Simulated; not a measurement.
# GdFe2Si2: parallel and opposed starts, part 2 of 2

Does GdFe2Si2 prefer parallel or opposed moments?

Plane-wave spin-polarised DFT; first run at LDA with U = 4.8 eV on Gd f; each input names its own settings.

So far, largest site moment (μB): step 2 (order 1, typed as ferro +++) 7.07; step 3 (start 2: ferri ++−) 7.07; step 4 (order 3, typed as antiferro q=(0,1/2,0) +−+−−+) 7.05; step 5 (run 4 (antiferro q=(0,1/2,0) +−−++−)) 7.05.

In doubt: couplings from runs with rigid moments are approximate, which bears on exchange couplings and what follows from them.

## (6) Order 5, typed as antiferro q=(1/2,1/2,1/2) +−+−−+

Level of this step: LDA with U = 4.8 eV on Gd f; plane-wave spin-polarised DFT, collinear, default PAW files, self-consistent single point.

The cell is doubled to 10 atoms to hold this order.

This run holds the same structure in another cell (a 5.666 → 11.332 Å, b 11.332 → 9.899 Å, c 5.666 → 3.901 Å, α 139.7 → 90.0°, β 139.7 → 69.9°, γ 58.3 → 29.1°).

Contents of input.yaml:

```yaml
crystal:
  lattice:
    - [-3.9008631194, 3.9008631194, 9.89908983]
    - [0.0, 0.0, 9.89908983]
    - [0.0, 3.9008631194, 0.0]
  atoms:
    - { symbol: Gd, position: [0.0, 0.0, 0.0], spin: 7.0 }
    - { symbol: Gd, position: [0.5, 0.0, 0.0], spin: -7.0 }
    - { symbol: Fe, position: [0.5, 0.75, 0.5], spin: 2.8 }
    - { symbol: Fe, position: [0.0, 0.75, 0.5], spin: -2.8 }
    - { symbol: Fe, position: [0.0, 0.25, 0.5], spin: -2.8 }
    - { symbol: Fe, position: [0.5, 0.25, 0.5], spin: 2.8 }
    - { symbol: Si, position: [0.0, 0.36974007, 0.0] }
    - { symbol: Si, position: [0.5, 0.36974007, 0.0] }
    - { symbol: Si, position: [0.0, 0.63025993, 0.0] }
    - { symbol: Si, position: [0.5, 0.63025993, 0.0] }
magnetization:
  spin_polarized: true
kpoints:
  mp_grid: { grid: [6, 12, 12] }
hamiltonian:
  xc: lda
  hubbard:
    sites: [{ species: Gd, l: f, u_eff: 4.8 }]
    projectors: ortho-atomic
scf:
  occupations: { method: fermi_dirac, width: 0.1 }
  lower_state_search: "off"
checkpoint:
  write: ground.run
  compress: false
  write_wavefunctions: false
  write_every: 100000
```

Command:

```
dft run input.yaml --threads 4 --pin off --max-ram 8192MiB --backend cpu --events-out ev --progress --plain --runs-dir out
```

Numbers of over 12 decimals in the logs are rounded to 6 here.

The program printed:

```text
[...]
Crystal: 10 atoms, lattice volume = 150.632 Å³
Basis set: ecut = 420 eV, 2985 PW (Γ)
Bands: 85, of which v1, the nominal top of the filled ones, is band 58 counted from 1 (57 counted from 0)
Symmetry: 8 space group operations
[...]
k-points: 172 of 864
[...]
Starting moments: Σ|m| = 25.2 μB on 6 of 10 sites
[...]
Free energy (F): -38375.411439 eV
[...]
Internal energy: -38375.072959 eV  (E = F + TS)
E sigma→0 (E₀):  -38375.242199 eV
Entropy (-TS):   -0.338479 eV (-33.848 meV/atom)
Fermi energy:    14.334326 eV
[...]
Occupation matrices written to <dir>
[key lines of the parts left out:]
SCF converged after 23 iterations
Magnetization: 0.0000 μB (58.0000 up, 58.0000 down)
```

Elapsed: 1.7 min, on 4 threads of Arm Neoverse V1, shared host; peak memory 3.3 GiB; 6.6 min of CPU time.

The run ends antiferromagnetic, with moments up to 7.05 μB; some typed moments fell under 0.15 μB, 1.30 meV an atom above the first run in free energy.

## (7) Start 6: antiferro q=(0,0,1/2) +−+−−+

The cell is doubled to 10 atoms to hold this order.

This run holds the same structure in another cell (a 11.332 → 5.666 Å, b 9.899 → 5.666 Å, c 3.901 → 11.332 Å, α 90.0 → 139.7°, β 69.9 → 139.7°, γ 29.1 → 58.3°).

input.yaml, the sections that differ from step 6:

```yaml
crystal:
  lattice:
    - [-1.9504315597, 1.9504315597, 4.949544915]
    - [1.9504315597, -1.9504315597, 4.949544915]
    - [3.9008631194, 3.9008631194, -9.89908983]
  atoms:
    - { symbol: Gd, position: [0.0, 0.0, 0.0], spin: 7.0 }
    - { symbol: Gd, position: [0.0, 0.0, 0.5], spin: -7.0 }
    - { symbol: Fe, position: [0.25, 0.75, 0.25], spin: 2.8 }
    - { symbol: Fe, position: [0.25, 0.75, 0.75], spin: -2.8 }
    - { symbol: Fe, position: [0.75, 0.25, 0.25], spin: -2.8 }
    - { symbol: Fe, position: [0.75, 0.25, 0.75], spin: 2.8 }
    - { symbol: Si, position: [0.36974007, 0.36974007, 0.0] }
    - { symbol: Si, position: [0.36974007, 0.36974007, 0.5] }
    - { symbol: Si, position: [0.63025993, 0.63025993, 0.0] }
    - { symbol: Si, position: [0.63025993, 0.63025993, 0.5] }
kpoints:
  mp_grid: { grid: [12, 12, 6] }
# magnetization, hamiltonian, scf, checkpoint: as in step 6
```

The program printed:

```text
[...]
Crystal: 10 atoms, lattice volume = 150.632 Å³
Basis set: ecut = 420 eV, 2967 PW (Γ), FFT grids on a1+a2+a3, a2, −a1+a2
Bands: 85, of which v1, the nominal top of the filled ones, is band 58 counted from 1 (57 counted from 0)
Symmetry: 4 space group operations
[...]
k-points: 260 of 864
[...]
Starting moments: Σ|m| = 25.2 μB on 6 of 10 sites
[...]
Free energy (F): -38375.415153 eV
[...]
Internal energy: -38375.078001 eV  (E = F + TS)
E sigma→0 (E₀):  -38375.246577 eV
Entropy (-TS):   -0.337152 eV (-33.715 meV/atom)
Fermi energy:    14.334092 eV
[...]
Occupation matrices written to <dir>
[key lines of the parts left out:]
SCF converged after 23 iterations
Magnetization: 0.0000 μB (58.0000 up, 58.0000 down)
```

Run time: 2.5 min. Hardware: 4 threads; peak memory 4.5 GiB.

The run ends antiferromagnetic, with moments up to 7.05 μB; some typed moments fell under 0.15 μB, 0.931 meV an atom above the first run in free energy.

## (8) Energies of the orders

Lowest of the starts tried; no proof of the ground state; «order kept» is no where a typed moment turned over or fell under 0.15 μB. Ranking, by row:

```
                     typed order        final state  order kept  energy over the lowest (meV an atom)  energy (meV a magnetic atom)  largest moment (μB)  net moment (μB a cell)  atoms
                       ferri ++-      ferrimagnetic          no                                     0                             0                7.068                   6.556      5
                       ferro +++      ferrimagnetic          no                                     0                             0                7.068                   6.558      5
    antiferro q=(0,0,1/2) +-+--+  antiferromagnetic          no                                 0.931                         1.551                7.054                       0     10
    antiferro q=(0,1/2,0) +--++-  antiferromagnetic          no                                 1.029                         1.715                7.053                       0     10
    antiferro q=(0,1/2,0) +-+--+  antiferromagnetic          no                                 1.029                         1.715                7.053                       0     10
antiferro q=(1/2,1/2,1/2) +-+--+  antiferromagnetic          no                                 1.302                          2.17                7.047                       0     10
```

## (9) Results

```json
{
 "lowest state found": "ferrimagnetic (typed ferri ++−)",
 "largest site moment in that state": "7.07 μB",
 "net moment a cell in that state": "6.56 μB",
 "next state": "antiferromagnetic, 1.55 meV a magnetic atom higher"
}
```

In words: Of the runs that finished, the ferrimagnetic state from the start «ferri ++−» lies lowest, with moments up to 7.07 μB, 1.6 meV a magnetic atom below the next, an antiferromagnetic state. The two lowest states lie so close that the mesh, the functional or spin–orbit coupling could swap them. A coupling run on the lowest state with moments reads a negative rotation (-0.11 meV a cell at q = (0.12, 0.12, -0.12) of its cell, a point of a coarse mesh), so another order, collinear or not, may lie lower; for orders in the ranking the self-consistent energies outweigh this reading. These are free energies at a smearing of 0.1 eV.

What this leaves open: Only free energies at a smearing of 0.1 eV are compared; with states at the Fermi level the differences shift at zero width. Only the starts of this study were tried, which is no proof of the ground state: further patterns and wavevectors are not in the ranking. The cell is a computed entry of a database, at its computed volume; whether it is the phase that this substance takes at low temperature was not checked, so the results belong to this structure alone. The program's own search for lower states was off in the run that this rests on. The 4f shell is half filled, so it carries no orbital moment to first order.

[Logs and program files are shortened in this print: banners, set-up blocks, solver, clock and traceback lines can be left out without a mark of their own.]

[Logs are printed without paths, hosts, clocks, repeated set-up lines and the standing remarks that a program may print on its own settings, such as how far it seeks lower states.]

[Hosts, paths, dates, database ids (printed as entryN), source tags and the programs' standing remarks are cut or masked in the printed files.]

[Where a cell is said to come from a database of computed structures, the database is the Materials Project.]
